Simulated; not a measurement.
Rows from a G0W0 calculation on NaTaO3 (Pnma) (G0W0 on LDA, plane waves, PAW; 4×2×4 mesh, 2919 empty bands, screening to 310 eV, hard PAW files), in eV. Spin-orbit coupling is left out.

| row | k | band | start | Σx | Σc at the solution | Vxc |
| --- | --- | --- | --- | --- | --- | --- |
| A | Γ | v2 | 8.576 | -25.713 | 4.122 | -20.780 |
| B | Γ | v1 | 8.649 | -25.844 | 4.145 | -20.881 |
| C | Γ | c3 | 11.329 | -13.154 | -4.857 | -18.845 |
| D | Γ | c1 | 11.241 | -12.943 | -4.924 | -18.715 |
| E | Γ | v3 | 8.506 | -25.659 | 4.108 | -20.746 |
| F | Γ | c2 | 11.241 | -13.104 | -4.842 | -18.775 |

Give the quasiparticle energies and the shift of each level.

The quasiparticle equation reads E = start + Σx + Σc(E) − Vxc.

| row | E (eV) | shift (eV) |
| --- | --- | --- |
| A | 7.765 | −0.811 |
| B | 7.832 | −0.817 |
| C | 12.162 | +0.834 |
| D | 12.090 | +0.849 |
| E | 7.701 | −0.804 |
| F | 12.070 | +0.829 |

The gap over the computed points goes from 2.59 eV to 4.24 eV.

Limits: not at the basis limit; no spin-orbit coupling; coarse k mesh.

Cost of the run (G0W0, LDA, NaTaO3, 20 atoms, k-mesh 4×2×4, cutoff 930 eV, 2919 empty bands, screening cutoff 310 eV, contour deformation): 8.9 min of wall time on 1 × NVIDIA GB200 (shared by up to 2 runs) with 16 threads of Arm Neoverse V2, shared host.

[Runs of the session that timed out or met a known fault of the program may be left out.]

[Cells called generated may have been cut or substituted from an entry of the Crystallography Open Database or the Materials Project.]

[Hosts, paths, dates, database ids (printed as entryN), source tags and the programs' standing remarks are cut or masked in the printed files.]
